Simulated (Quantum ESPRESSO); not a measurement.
## λ and ρ(T) of ZrN (Fm-3m) from pw.x, ph.x and EPW

Wanted: λ, Tc and ρ(T) of ZrN (Fm-3m) from Quantum ESPRESSO and EPW.

Main program and level: Quantum ESPRESSO 7.5; DFT LDA, scalar-relativistic, plane waves, PseudoDojo 0.4.1 norm-conserving pseudopotentials.

**1. Starting point**

The structure is cubic, space group Fm-3m (No. 225). Conventional cell: a = 4.600 Å, b = 4.600 Å, c = 4.600 Å, α = 90.00°, β = 90.00°, γ = 90.00°. Nearest to Zr lie 6 N at 2.30 Å. Nearest to N lie 6 Zr at 2.30 Å. Farther neighbours and most contacts between anions are not listed.

Structure file:

```cif
data_structure
_symmetry_space_group_name_H-M 'P 1'
_symmetry_Int_Tables_number 1
_cell_length_a 3.2527
_cell_length_b 3.2527
_cell_length_c 3.2527
_cell_angle_alpha 60.000
_cell_angle_beta 60.000
_cell_angle_gamma 60.000
_cell_volume 24.33
loop_
_atom_site_label
_atom_site_type_symbol
_atom_site_fract_x
_atom_site_fract_y
_atom_site_fract_z
_atom_site_occupancy
Zr1 Zr 0.50000 0.50000 0.50000 1
N2 N 0.00000 0.00000 0.00000 1
```

**2. Relaxation**

The cell is relaxed under the functional used for all that follows.

relax.in reads:

```
&control
   calculation = 'vc-relax'
   prefix = 'x'
   outdir = './tmp'
   pseudo_dir = './pseudo'
   tprnfor = .true.
   tstress = .true.
   etot_conv_thr = 1.0d-05
   forc_conv_thr = 4.0d-04
/
&system
   ibrav = 0
   nat = 2
   ntyp = 2
   ecutwfc = 84.0
   occupations = 'smearing'
   smearing = 'mv'
   degauss = 0.02
/
&electrons
   conv_thr = 1.0d-11
/
&ions
/
&cell
   press_conv_thr = 0.4
/
ATOMIC_SPECIES
 Zr     91.2240  Zr.upf
 N      14.0070  N.upf
CELL_PARAMETERS angstrom
     0.000000000    2.300000000    2.300000000
     2.300000000    0.000000000    2.300000000
     2.300000000    2.300000000    0.000000000
ATOMIC_POSITIONS crystal
 Zr     0.500000000   0.500000000   0.500000000
 N      0.000000000   0.000000000   0.000000000
K_POINTS automatic
 8 8 8 0 0 0
```

The run is started by

```
$ OMP_NUM_THREADS=1 mpirun -n 8 pw.x -nk 8 -in relax.in > relax.out
```

What it wrote:

```text
Program PWSCF v.7.5

     This program is part of the open-source Quantum ESPRESSO suite
     for quantum simulation of materials; please cite
         "P. Giannozzi et al., J. Phys.:Condens. Matter 21 395502 (2009);
         "P. Giannozzi et al., J. Phys.:Condens. Matter 29 465901 (2017);
         "P. Giannozzi et al., J. Chem. Phys. 152 154105 (2020);
     in publications or presentations arising from this work. More details at

     Message from routine setup:
     using ibrav=0 with symmetry is DISCOURAGED, use correct ibrav instead

     G-vector sticks info
     --------------------
     sticks:   dense  smooth     PW     G-vecs:    dense   smooth      PW
     Sum         871     871    253                16961    16961    2741

     Using Slab Decomposition

     bravais-lattice index     =            0
     lattice parameter (alat)  =       6.1467  a.u.
     unit-cell volume          =     164.2140 (a.u.)^3
     number of atoms/cell      =            2
     number of atomic types    =            2
     number of electrons       =        17.00
     number of Kohn-Sham states=           13
     kinetic-energy cutoff     =      84.0000  Ry
     charge density cutoff     =     336.0000  Ry
     scf convergence threshold =      1.0E-11
     mixing beta               =       0.7000
     number of iterations used =            8  plain     mixing
     energy convergence thresh.=      1.0E-05
     force convergence thresh. =      4.0E-04
     press convergence thresh. =      4.0E-01
     Exchange-correlation= SLA  PW   NOGX NOGC
                           (   1   4   0   0   0   0   0)
     nstep                     =           50

     celldm(1)=   6.146696  celldm(2)=   0.000000  celldm(3)=   0.000000
     celldm(4)=   0.000000  celldm(5)=   0.000000  celldm(6)=   0.000000

     crystal axes: (cart. coord. in units of alat)
               a(1) = (   0.000000   0.707107   0.707107 )
               a(2) = (   0.707107   0.000000   0.707107 )
               a(3) = (   0.707107   0.707107   0.000000 )
[...]
estimated scf accuracy    <          3.4E-10 Ry
     estimated scf accuracy    <          3.6E-11 Ry
          total   stress  (Ry/bohr**3)                   (kbar)     P=       -0.08
     bfgs converged in   4 scf cycles and   3 bfgs steps
     File ./tmp/x.bfgs deleted, as requested
     number of Kohn-Sham states=           13
     number of k points=    29  Marzari-Vanderbilt smearing, width (Ry)=  0.0200
     estimated scf accuracy    <       0.57819697 Ry
     estimated scf accuracy    <       1.45901395 Ry
     estimated scf accuracy    <       0.00381663 Ry
     estimated scf accuracy    <       0.00266296 Ry
     estimated scf accuracy    <       0.00053624 Ry
     estimated scf accuracy    <       0.00003289 Ry
     estimated scf accuracy    <       0.00000093 Ry
     estimated scf accuracy    <       0.00000076 Ry
     estimated scf accuracy    <       0.00000005 Ry
     estimated scf accuracy    <          4.0E-09 Ry
     estimated scf accuracy    <          3.5E-10 Ry
     estimated scf accuracy    <          1.2E-10 Ry
     estimated scf accuracy    <          2.6E-13 Ry
     the Fermi energy is    18.2073 ev
!    total energy              =    -122.38967108 Ry
     estimated scf accuracy    <          4.7E-14 Ry
     convergence has been achieved in  14 iterations
          total   stress  (Ry/bohr**3)                   (kbar)     P=       -0.17
   JOB DONE.
```

Wall time 11 s (8 MPI ranks of Arm Neoverse V1, shared host).

Numbers from this step:

```
free energy     : -1665.1963 eV
pressure        : -0.017 GPa
volume per atom : 11.60 Å³/atom
```

The volume ends at 11.60 Å³ an atom, -4.6 % from the start.

**3. Ground state**

Linear response needs a tightly converged ground state.

scf.in reads:

```
&control
   calculation = 'scf'
   prefix = 'x'
   outdir = './tmp'
   pseudo_dir = './pseudo'
   tprnfor = .true.
   tstress = .true.
/
&system
   ibrav = 0
   nat = 2
   ntyp = 2
   ecutwfc = 84.0
   occupations = 'smearing'
   smearing = 'mv'
   degauss = 0.02
/
&electrons
   conv_thr = 1.0d-12
/
ATOMIC_SPECIES
 Zr     91.2240  Zr.upf
 N      14.0070  N.upf
CELL_PARAMETERS angstrom
     0.000000000    2.263987100    2.263987100
     2.263987100    0.000000000    2.263987100
     2.263987100    2.263987100    0.000000000
ATOMIC_POSITIONS crystal
 Zr     0.500000000   0.500000000   0.500000000
 N      0.000000000   0.000000000   0.000000000
K_POINTS automatic
 8 8 8 0 0 0
```

The run is started by

```
$ OMP_NUM_THREADS=1 mpirun -n 8 pw.x -nk 8 -in scf.in > scf.out
```

What it wrote:

```text
[banner, memory and clock lines left out]
[...]
number of Kohn-Sham states=           13
     number of k points=    29  Marzari-Vanderbilt smearing, width (Ry)=  0.0200
     estimated scf accuracy    <       0.58535154 Ry
     estimated scf accuracy    <       1.48604890 Ry
     estimated scf accuracy    <       0.00445139 Ry
     estimated scf accuracy    <       0.00315613 Ry
     estimated scf accuracy    <       0.00149035 Ry
     estimated scf accuracy    <       0.00024244 Ry
     estimated scf accuracy    <       0.00000306 Ry
     estimated scf accuracy    <       0.00000276 Ry
     estimated scf accuracy    <       0.00000013 Ry
     estimated scf accuracy    <       0.00000002 Ry
     estimated scf accuracy    <       0.00000001 Ry
     estimated scf accuracy    <          2.2E-10 Ry
     estimated scf accuracy    <          4.4E-11 Ry
     the Fermi energy is    18.2073 ev
!    total energy              =    -122.38967108 Ry
     estimated scf accuracy    <          1.8E-13 Ry
     convergence has been achieved in  14 iterations
          total   stress  (Ry/bohr**3)                   (kbar)     P=       -0.17
```

Run time: 3.3 s. Hardware: 8 MPI ranks.

Numbers from this step:

| Quantity | Value |
| --- | --- |
| Fermi energy | 18.21 eV |

The Fermi level lies at 18.21 eV and the pressure is -0.017 GPa.

(Part 1 of 4 ends here.)

[The logs of pw.x and epw.x are selected lines.]

[Logs are printed without paths, hosts, clocks, repeated set-up lines and the standing remarks that a program may print on its own settings, such as how far it seeks lower states.]

[Hosts, paths, dates, database ids (printed as entryN), source tags and the programs' standing remarks are cut or masked in the printed files.]
